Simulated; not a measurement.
# Fermi-contact shifts in LiNiPO4

Wanted: contact shifts and dipolar anisotropies of 7Li, 31P and 17O in paramagnetic LiNiPO4 at 298 K.

Method: DFT, PBEsol+U, plane-wave PAW, default files (PAW set soft_2), collinear spin, scalar-relativistic.

## 1. Starting point

The structure is monoclinic, space group Pc (No. 7). The conventional cell has a = 8.901 Å, b = 5.006 Å, c = 8.297 Å, α = 90.00°, β = 108.62°, γ = 90.00°. Ni has 4 O at 1.95 to 2.00 Å nearest. Nearest to Ni lie 4 O at 1.93 to 1.99 Å. P has 4 O at 1.55 to 1.56 Å nearest. Nearest to P lie 4 O at 1.55 to 1.56 Å. Nearest to O lie 1 P at 1.55 Å and 1 Ni at 1.95 Å and 1 Li at 1.99 Å. Nearest to O lie 1 P at 1.55 Å and 1 Ni at 1.98 Å and 1 Li at 2.04 Å. Farther neighbours and most contacts between anions are not listed.

The cell is a computed entry of the Materials Project; it need not be the form that is stable at ambient conditions. The atoms were relaxed beforehand at this level of theory at fixed cell, with all moments parallel.

## 2. The ferromagnetic state

The hyperfine field is read from the state with all Ni moments parallel, which stands for the saturated paramagnet. A Hubbard U holds the open shell closer to the ion than the plain functional does, which changes how much spin reaches the ligands.

input.yaml reads:

```yaml
crystal:
  lattice:
    - [8.9005223463, 0.0, 0.0]
    - [0.0, 5.0056120013, 0.0]
    - [-2.6488544294, 0.0, 7.8623122766]
  atoms:
    - { symbol: Ni, position: [0.7664210662, 0.1561199658, 0.5285210581], spin: 2.0 }
    - { symbol: Ni, position: [0.7664210662, 0.8438800342, 0.0285210581], spin: 2.0 }
    - { symbol: Ni, position: [0.2655896237, 0.3157282235, 0.1585648103], spin: 2.0 }
    - { symbol: Ni, position: [0.2655896237, 0.6842717765, 0.6585648103], spin: 2.0 }
    - { symbol: P, position: [0.6314923728, 0.3206950198, 0.141908295] }
    - { symbol: P, position: [0.6314923728, 0.6793049802, 0.641908295] }
    - { symbol: P, position: [0.1336396457, 0.8089112677, 0.264222004] }
    - { symbol: P, position: [0.1336396457, 0.1910887323, 0.764222004] }
    - { symbol: O, position: [0.9867877142, 0.724891138, 0.1136849668] }
    - { symbol: O, position: [0.9867877142, 0.275108862, 0.6136849668] }
    - { symbol: O, position: [0.6215518597, 0.6270680943, 0.1133604667] }
    - { symbol: O, position: [0.6215518597, 0.3729319057, 0.6133604667] }
    - { symbol: O, position: [0.4815370522, 0.2201895982, 0.179956019] }
    - { symbol: O, position: [0.4815370522, 0.7798104018, 0.679956019] }
    - { symbol: O, position: [0.7767389004, 0.2382099363, 0.2964011872] }
    - { symbol: O, position: [0.7767389004, 0.7617900637, 0.7964011872] }
    - { symbol: O, position: [0.2821096501, 0.6991551314, 0.2240947748] }
    - { symbol: O, position: [0.2821096501, 0.3008448686, 0.7240947748] }
    - { symbol: O, position: [0.1454672391, 0.1167573954, 0.285282471] }
    - { symbol: O, position: [0.1454672391, 0.8832426046, 0.785282471] }
    - { symbol: O, position: [0.6455862986, 0.8213870945, 0.4812073611] }
    - { symbol: O, position: [0.6455862986, 0.1786129055, 0.9812073611] }
    - { symbol: O, position: [0.117651563, 0.6791501066, 0.4271426561] }
    - { symbol: O, position: [0.117651563, 0.3208498934, 0.9271426561] }
    - { symbol: Li, position: [0.5006013692, 0.8243389609, 0.2477798321] }
    - { symbol: Li, position: [0.5006013692, 0.1756610391, 0.7477798321] }
    - { symbol: Li, position: [0.006316645, 0.3351327465, 0.3842520979] }
    - { symbol: Li, position: [0.006316645, 0.6648672535, 0.8842520979] }
magnetization:
  spin_polarized: true
kpoints:
  mp_grid: { grid: [3, 4, 3] }
scf:
  lower_state_search: "off"
  occupations: { method: fermi_dirac, width: 0.02 }
hamiltonian:
  xc: pbesol
  hubbard: [{ species: Ni, l: d, u_eff: 5 }]
output:
  efg:
    contact_densities: true
    quadrupole_moments_barn: { Ni: 0.162, O: -0.02558, Li: -0.0401 }
  forces: false
  write_density: true
  write_potential: true
  elf: true
  volumetric_format: npy
```

Run with:

```
$ dft run input.yaml --threads 4 --pin off --max-ram 16384MiB --backend cpu --events-out ev --progress --plain --runs-dir out
```

Numbers of over 12 decimals in the logs are rounded to 6 here.

The program printed:

```text
[a pick of lines, long numbers rounded; other set-up, energy and force rows are left out]
Functional definition: PBEsol
Crystal: 28 atoms, lattice volume = 350.286 Å³
Basis set: ecut = 420 eV, 6853 PW (Γ)
Symmetry: 2 space group operations
Magnetic group: BNS 7.24 (UNI 31), of the structure as read, at distance tolerance 7.0e-5 Å
k-points: 15 of 36 (time reversal used)
Functional: x = pbesol(κ = 0.804, μ = 0.123457), c = pbesol(β = 0.046)
SCF iter   1: F=—  HF=-36024.621119 eV  |F-HF|=—  |Δ(HF+E_count)|=         —  Δρ=2.60e-1 (↑7.11e-2 ↓2.60e-1)  dr2=3.17e2  dr2_m=3.09e1  M=1.157 μB ∫|m|=1.212 μB  β_m=0.30  ethr=3.10e-3  ⟨swp⟩=6.7  Hψ=17487  notcnv=0  defer=135
preconditioner: auto → Kerker (q_TF=auto, 2.485 Å⁻¹)  [metal: Δε(μ)=0.003 eV  Ē_g=15.984 eV  σ=0.020 eV  W_gap=0.03  n_scr=84 (ndim 8)  ℏωp=25.1 eV  f_vac=0.069  D(μ)=37.95/eV (n_scr^D=512)]
SCF iter   2: F=—  HF=-35971.554891 eV  |F-HF|=—  |Δ(HF+E_count)|=    5.31e1  Δρ=5.37e-2 (↑4.74e-2 ↓5.37e-2)  dr2=2.15e1  dr2_m=3.51e0  M=8.000 μB ∫|m|=8.030 μB  β_m=0.30  ethr=3.10e-3  ⟨swp⟩=4.0  Hψ=9408  notcnv=0  defer=699
SCF iter   3: F=—  HF=-35968.926550 eV  |F-HF|=—  |Δ(HF+E_count)|=    2.63e0  Δρ=4.61e-2 (↑2.84e-2 ↓4.61e-2)  dr2=1.26e1  dr2_m=1.95e0  M=8.000 μB ∫|m|=8.058 μB  β_m=0.55  ethr=3.10e-3  ⟨swp⟩=2.1  Hψ=7081  notcnv=0  defer=712
SCF iter   4: F=—  HF=-35970.853435 eV  |F-HF|=—  |Δ(HF+E_count)|=    1.93e0  Δρ=4.25e-2 (↑1.70e-2 ↓4.25e-2)  dr2=6.01e0  dr2_m=8.01e-1  M=8.000 μB ∫|m|=8.161 μB  β_m=0.56  ethr=3.10e-3  ⟨swp⟩=3.0  Hψ=7826  notcnv=0  defer=719
SCF iter   5: F=—  HF=-35972.008930 eV  |F-HF|=—  |Δ(HF+E_count)|=    1.16e0  Δρ=2.11e-2 (↑7.71e-3 ↓2.11e-2)  dr2=1.10e0  dr2_m=5.02e-1  M=8.000 μB ∫|m|=8.177 μB  β_m=0.78  ethr=3.00e-3  ⟨swp⟩=2.5  Hψ=7123  notcnv=0  defer=768
SCF iter   6: F=—  HF=-35972.662157 eV  |F-HF|=—  |Δ(HF+E_count)|=   6.53e-1  Δρ=1.30e-2 (↑8.25e-3 ↓1.30e-2)  dr2=9.89e-1  dr2_m=5.44e-2  M=8.000 μB ∫|m|=8.145 μB  β_m=0.75  ethr=5.51e-4  ⟨swp⟩=3.0  Hψ=7194  notcnv=0  defer=767
SCF iter   7: F=—  HF=-35972.574623 eV  |F-HF|=—  |Δ(HF+E_count)|=   8.75e-2  Δρ=4.93e-3 (↑2.19e-3 ↓4.93e-3)  dr2=1.68e-1  dr2_m=1.16e-2  M=8.000 μB ∫|m|=8.131 μB  β_m=0.88  ethr=4.95e-4  ⟨swp⟩=2.8  Hψ=7083  notcnv=0  defer=767
SCF iter   8: F=—  HF=-35972.643364 eV  |F-HF|=—  |Δ(HF+E_count)|=   6.87e-2  Δρ=4.96e-3 (↑2.71e-3 ↓4.96e-3)  dr2=1.03e-1  dr2_m=8.31e-3  M=8.000 μB ∫|m|=8.116 μB  β_m=0.92  ethr=8.38e-5  ⟨swp⟩=3.6  Hψ=8098  notcnv=0  defer=768
preconditioner: auto → Resta (q_TF=auto, 2.485 Å⁻¹)  ε∞=3.9  [insulator: Δε(μ)=2.799 eV  Ē_g=14.760 eV  σ=0.020 eV  W_gap=1.00  n_scr=84 (ndim 8)  ℏωp=25.1 eV  f_vac=0.172  D(μ)=0.00/eV (n_scr^D=0)  ε∞_Penn≈3.9]
SCF iter   9: F=—  HF=-35972.673401 eV  |F-HF|=—  |Δ(HF+E_count)|=   3.00e-2  Δρ=3.28e-3 (↑2.44e-3 ↓3.28e-3)  dr2=4.90e-2  dr2_m=5.93e-3  M=8.000 μB ∫|m|=8.119 μB  β_m=0.78  ethr=5.14e-5  ⟨swp⟩=3.2  Hψ=6521  notcnv=0  defer=768
SCF iter  10: F=—  HF=-35972.682095 eV  |F-HF|=—  |Δ(HF+E_count)|=   8.69e-3  Δρ=2.12e-3 (↑2.79e-4 ↓2.12e-3)  dr2=4.98e-3  dr2_m=3.60e-3  M=8.000 μB ∫|m|=8.117 μB  β_m=0.89  ethr=2.45e-5  ⟨swp⟩=3.1  Hψ=6507  notcnv=0  defer=768
[...]
SCF iter  23: F=—  HF=-35972.701657 eV  |F-HF|=—  |Δ(HF+E_count)|=   2.19e-5  Δρ=2.77e-5 (↑1.18e-5 ↓2.77e-5)  dr2=2.03e-6  dr2_m=4.65e-7  M=8.000 μB ∫|m|=8.121 μB  β_m=0.99  ethr=4.14e-9  ⟨swp⟩=2.6  Hψ=6293  notcnv=0  defer=768
SCF iter  24: F=—  HF=-35972.701664 eV  |F-HF|=—  |Δ(HF+E_count)|=   7.41e-6  Δρ=2.46e-5 (↑1.16e-5 ↓2.46e-5)  dr2=1.63e-6  dr2_m=3.52e-7  M=8.000 μB ∫|m|=8.121 μB  β_m=1.00  ethr=1.02e-9  ⟨swp⟩=2.9  Hψ=6328  notcnv=0  defer=768
SCF iter  25: F=—  HF=-35972.701671 eV  |F-HF|=—  |Δ(HF+E_count)|=   6.83e-6  Δρ=2.58e-5 (↑1.38e-5 ↓2.58e-5)  dr2=2.28e-6  dr2_m=3.01e-7  M=8.000 μB ∫|m|=8.121 μB  β_m=0.52  ethr=8.15e-10  ⟨swp⟩=2.3  Hψ=6223  notcnv=0  defer=768
SCF iter  26: F=—  HF=-35972.701678 eV  |F-HF|=—  |Δ(HF+E_count)|=   7.62e-6  Δρ=1.50e-5 (↑5.54e-6 ↓1.50e-5)  dr2=4.68e-7  dr2_m=1.43e-7  M=8.000 μB ∫|m|=8.121 μB  β_m=0.96  ethr=8.15e-10  ⟨swp⟩=2.3  Hψ=6253  notcnv=0  defer=768
SCF iter  27: F=—  HF=-35972.701687 eV  |F-HF|=—  |Δ(HF+E_count)|=   8.18e-6  Δρ=1.60e-5 (↑1.14e-5 ↓1.60e-5)  dr2=1.33e-6  dr2_m=6.46e-8  M=8.000 μB ∫|m|=8.121 μB  β_m=0.83  ethr=2.34e-10  ⟨swp⟩=3.2  Hψ=7615  notcnv=0  defer=768
SCF iter  28: F=—  HF=-35972.701688 eV  |F-HF|=—  |Δ(HF+E_count)|=   9.70e-7  Δρ=8.82e-6 (↑4.63e-6 ↓8.82e-6)  dr2=2.67e-7  dr2_m=4.13e-8  M=8.000 μB ∫|m|=8.121 μB  β_m=0.92  ethr=2.34e-10  ⟨swp⟩=2.7  Hψ=6488  notcnv=0  defer=768
SCF iter  29: F=—  HF=-35972.701688 eV  |F-HF|=—  |Δ(HF+E_count)|=   6.91e-7  Δρ=8.33e-6 (↑4.83e-6 ↓8.33e-6)  dr2=3.24e-7  dr2_m=2.49e-8  M=8.000 μB ∫|m|=8.121 μB  β_m=0.96  ethr=1.33e-10  ⟨swp⟩=2.4  Hψ=6264  notcnv=0  defer=768
SCF iter  30: F=—  HF=-35972.701689 eV  |F-HF|=—  |Δ(HF+E_count)|=   3.37e-7  Δρ=5.74e-6 (↑3.86e-6 ↓5.74e-6)  dr2=1.54e-7  dr2_m=1.40e-8  M=8.000 μB ∫|m|=8.121 μB  β_m=0.97  ethr=1.33e-10  ⟨swp⟩=2.5  Hψ=6214  notcnv=0  defer=768
SCF iter  31: F=—  HF=-35972.701689 eV  |F-HF|=—  |Δ(HF+E_count)|=   3.15e-7  Δρ=4.99e-6 (↑2.74e-6 ↓4.99e-6)  dr2=1.03e-7  dr2_m=1.16e-8  M=8.000 μB ∫|m|=8.121 μB  β_m=0.98  ethr=5.00e-11  ⟨swp⟩=14.2  Hψ=21887  notcnv=0
[...]
electrostatic potential = -619.058682 V   contact ρ = 2142.014409 e/Å³   contact ρ_s (e/Å³): all electrons +0.323614, valence +0.365243
  atom  11  O  V_zz =    +9.133085   η = 0.5811   by run symmetry: allowed   C_q = -5.6490 MHz
            electrostatic potential = -618.968563 V   contact ρ = 2142.297137 e/Å³   contact ρ_s (e/Å³): all electrons +0.395440, valence +0.469192
  atom  12  O  V_zz =    +9.133085   η = 0.5811   by run symmetry: allowed   C_q = -5.6490 MHz
            electrostatic potential = -618.968563 V   contact ρ = 2142.297137 e/Å³   contact ρ_s (e/Å³): all electrons +0.395440, valence +0.469192
  atom  13  O  V_zz =    +9.560079   η = 0.4090   by run symmetry: allowed   C_q = -5.9131 MHz
            electrostatic potential = -618.944326 V   contact ρ = 2141.772903 e/Å³   contact ρ_s (e/Å³): all electrons +0.054288, valence +0.130400
  atom  14  O  V_zz =    +9.560079   η = 0.4090   by run symmetry: allowed   C_q = -5.9131 MHz
            electrostatic potential = -618.944326 V   contact ρ = 2141.772903 e/Å³   contact ρ_s (e/Å³): all electrons +0.054288, valence +0.130400
  atom  15  O  V_zz =    +8.709013   η = 0.4581   by run symmetry: allowed   C_q = -5.3867 MHz
            electrostatic potential = -619.022857 V   contact ρ = 2142.396997 e/Å³   contact ρ_s (e/Å³): all electrons +0.439568, valence +0.533671
  atom  16  O  V_zz =    +8.709013   η = 0.4581   by run symmetry: allowed   C_q = -5.3867 MHz
            electrostatic potential = -619.022857 V   contact ρ = 2142.396997 e/Å³   contact ρ_s (e/Å³): all electrons +0.439568, valence +0.533671
  atom  17  O  V_zz =    +8.473334   η = 0.7626   by run symmetry: allowed   C_q = -5.2409 MHz
            electrostatic potential = -618.959006 V   contact ρ = 2142.400256 e/Å³   contact ρ_s (e/Å³): all electrons +0.338571, valence +0.420297
  atom  18  O  V_zz =    +8.473334   η = 0.7626   by run symmetry: allowed   C_q = -5.2409 MHz
            electrostatic potential = -618.959006 V   contact ρ = 2142.400256 e/Å³   contact ρ_s (e/Å³): all electrons +0.338571, valence +0.420297
  atom  19  O  V_zz =    +8.689558   η = 0.5666   by run symmetry: allowed   C_q = -5.3747 MHz
            electrostatic potential = -619.001032 V   contact ρ = 2142.429024 e/Å³   contact ρ_s (e/Å³): all electrons +0.182978, valence +0.227469
  atom  20  O  V_zz =    +8.689558   η = 0.5666   by run symmetry: allowed   C_q = -5.3747 MHz
            electrostatic potential = -619.001032 V   contact ρ = 2142.429024 e/Å³   contact ρ_s (e/Å³): all electrons +0.182978, valence +0.227469
  atom  21  O  V_zz =    +8.455222   η = 0.5920   by run symmetry: allowed   C_q = -5.2297 MHz
            electrostatic potential = -619.093165 V   contact ρ = 2142.402670 e/Å³   contact ρ_s (e/Å³): all electrons +0.241448, valence +0.297337
  atom  22  O  V_zz =    +8.455222   η = 0.5920   by run symmetry: allowed   C_q = -5.2297 MHz
            electrostatic potential = -619.093165 V   contact ρ = 2142.402670 e/Å³   contact ρ_s (e/Å³): all electrons +0.241448, valence +0.297337
  atom  23  O  V_zz =    +9.234180   η = 0.4731   by run symmetry: allowed   C_q = -5.7115 MHz
            electrostatic potential = -619.086411 V   contact ρ = 2142.117432 e/Å³   contact ρ_s (e/Å³): all electrons +0.449830, valence +0.514018
  atom  24  O  V_zz =    +9.234180   η = 0.4731   by run symmetry: allowed   C_q = -5.7115 MHz
            electrostatic potential = -619.086411 V   contact ρ = 2142.117432 e/Å³   contact ρ_s (e/Å³): all electrons +0.449830, valence +0.514018
  atom  25  Li V_zz =    +0.076360   η = 0.4577   by run symmetry: allowed   C_q = -0.0740 MHz
            electrostatic potential = -167.583687 V   contact ρ = 92.970355 e/Å³   contact ρ_s (e/Å³): all electrons +0.003309, valence +0.003308
  atom  26  Li V_zz =    +0.076360   η = 0.4577   by run symmetry: allowed   C_q = -0.0740 MHz
            electrostatic potential = -167.583687 V   contact ρ = 92.970355 e/Å³   contact ρ_s (e/Å³): all electrons +0.003309, valence +0.003308
  atom  27  Li V_zz =    +0.129966   η = 0.2183   by run symmetry: allowed   C_q = -0.1260 MHz
            electrostatic potential = -167.734491 V   contact ρ = 92.987200 e/Å³   contact ρ_s (e/Å³): all electrons +0.003108, valence +0.003074
  atom  28  Li V_zz =    +0.129966   η = 0.2183   by run symmetry: allowed   C_q = -0.1260 MHz
            electrostatic potential = -167.734491 V   contact ρ = 92.987200 e/Å³   contact ρ_s (e/Å³): all electrons +0.003108, valence +0.003074
--- Band table (eV; the first three rows and the last of 30) ---
  k-point 0 ↑: bands = ["-99.9840", "-99.9840", "-99.9827", "-99.9827", "-60.8667", "-60.8667", "-60.8048", "-60.8048", "-60.4161", "-60.4161", "-60.3372", "-60.3372", "-60.2766", "-60.2766", "-60.2690", "-60.2690", "-38.4403", "-38.4403", "-38.3080", "-38.3080", "-16.6674", "-16.5692", "-16.5363", "-16.5196", "-14.2280", "-14.1870", "-14.1766", "-14.0983", "-14.0845", "-14.0726", "-14.0719", "-14.0460", "-14.0321",  [...]
  k-point 1 ↑: bands = ["-99.9840", "-99.9840", "-99.9827", "-99.9827", "-60.8667", "-60.8667", "-60.8048", "-60.8048", "-60.4161", "-60.4161", "-60.3372", "-60.3372", "-60.2766", "-60.2766", "-60.2690", "-60.2690", "-38.4403", "-38.4403", "-38.3080", "-38.3080", "-16.6361", "-16.5706", "-16.5574", "-16.5326", "-14.2074", "-14.1781", "-14.1529", "-14.1116", "-14.0847", "-14.0784", "-14.0705", "-14.0572", "-14.0157",  [...]
  k-point 2 ↑: bands = ["-99.9840", "-99.9840", "-99.9827", "-99.9827", "-60.8667", "-60.8667", "-60.8048", "-60.8048", "-60.4161", "-60.4161", "-60.3372", "-60.3372", "-60.2766", "-60.2766", "-60.2690", "-60.2690", "-38.4403", "-38.4403", "-38.3080", "-38.3080", "-16.6241", "-16.5411", "-16.5170", "-16.5167", "-14.2260", "-14.1990", "-14.1550", "-14.1413", "-14.1176", "-14.1082", "-14.0883", "-14.0599", "-14.0493",  [...]
  k-point 14 ↓: bands = ["-97.8340", "-97.8340", "-97.8282", "-97.8282", "-58.5550", "-58.5550", "-58.5372", "-58.5372", "-58.3521", "-58.3521", "-58.3268", "-58.3268", "-58.2898", "-58.2898", "-58.2766", "-58.2766", "-38.4394", "-38.4393", "-38.3074", "-38.3073", "-16.4780", "-16.4725", "-16.4263", "-16.4248", "-14.1573", "-14.1561", "-14.1301", "-14.1072", "-14.0343", "-14.0171", "-13.9787", "-13.9765", "-13.9462", [...]
Occupation matrices written to <dir>
[key lines of the parts left out:]
SCF converged after 32 iterations
Magnetization: 8.0000 μB (104.0000 up, 96.0000 down)
Free energy (F): -35972.701689 eV
Fermi energy:    5.028567 eV
```

The job ended after 2.1 min (4 threads of Arm Neoverse V2, shared host; peak memory 2 GiB; 7.9 min of CPU time).

The cell holds 8.00 μB on 4 Ni, so S = 1.00. The contact field is B = (2μ₀/3) μB ρ_s, 7.769 T for 1 e/Å³, and A_iso = γB/(2πS) sums over all ions. The valence part leaves out the polarisation of the shells that the files keep in the core (H has none; for Li and Na most or all inner electrons count as valence):

```
 site  atom  atoms in cell                                                links to Ni  field (T)  valence part (T)  A_iso (MHz)
Li(1)    25              2         4 Ni through links of 105 to 110° (3) and 117° (1)     0.0257            0.0257        0.425
Li(2)    27              2    3 Ni through links of 93 to 95° (2) and 109 to 117° (2)     0.0241            0.0239        0.400
 P(1)     5              2      4 Ni through links of 114° (1), 124° (2) and 143° (1)      0.133             0.140         2.29
 P(2)     7              2  4 Ni through links of 114 to 118° (2) and 129 to 134° (2)       1.47              1.44         25.4
 O(1)     9              2                                   bonded to 1 Ni at 1.95 Å       2.51              2.84        -14.5
 O(2)    11              2                                   bonded to 1 Ni at 1.98 Å       3.07              3.65        -17.7
 O(3)    13              2                                   bonded to 1 Ni at 1.93 Å      0.422              1.01        -2.44
 O(4)    15              2                                   bonded to 1 Ni at 2.00 Å       3.42              4.15        -19.7
 O(5)    17              2                                   bonded to 1 Ni at 1.99 Å       2.63              3.27        -15.2
 O(6)    19              2                                   bonded to 1 Ni at 1.99 Å       1.42              1.77        -8.21
 O(7)    21              2                                   bonded to 1 Ni at 1.96 Å       1.88              2.31        -10.8
 O(8)    23              2                                   bonded to 1 Ni at 1.95 Å       3.49              3.99        -20.2
```

Spin density in the ac plane at fractional y = 0.301, with atoms of Ni and P and O and Li within 0.2 Å of it.

Ten even steps from '_' (0.0 e/Å³) to '@' (4.0 e/Å³), each cell a mean:
```
__________________________________________________
__________________________________________________
__________________________________________________
__________________________________________________
__________________________________________________
__________________________________________________
__________________________________________________
__________________________________________________
__________________________________________________
__________________________________________________
__________________________________________________
__________________________________________________
__________________________________________________
__________________________________________________
__________________________________________________
__________________________________________________
__________________________________________________
______________::..________________________________
__________::####..________________________________
__________::@@**..________________________________
__________..--____________________________________
__________________________________________________
__________________________________________________
```
Columns run along a (8.9 Å), rows up along c (8.3 Å). Atoms in or near the plane, at fractional coordinates: Ni at (0.27, 0.16), P at (0.63, 0.14), O at (0.99, 0.61), O at (0.28, 0.72), O at (0.12, 0.93), Li at (0.01, 0.38).

(Part 1 of 2 ends here.)

[Logs are printed without paths, hosts, clocks, repeated set-up lines and the standing remarks that a program may print on its own settings, such as how far it seeks lower states.]

[Hosts, paths, dates, database ids (printed as entryN), source tags and the programs' standing remarks are cut or masked in the printed files.]
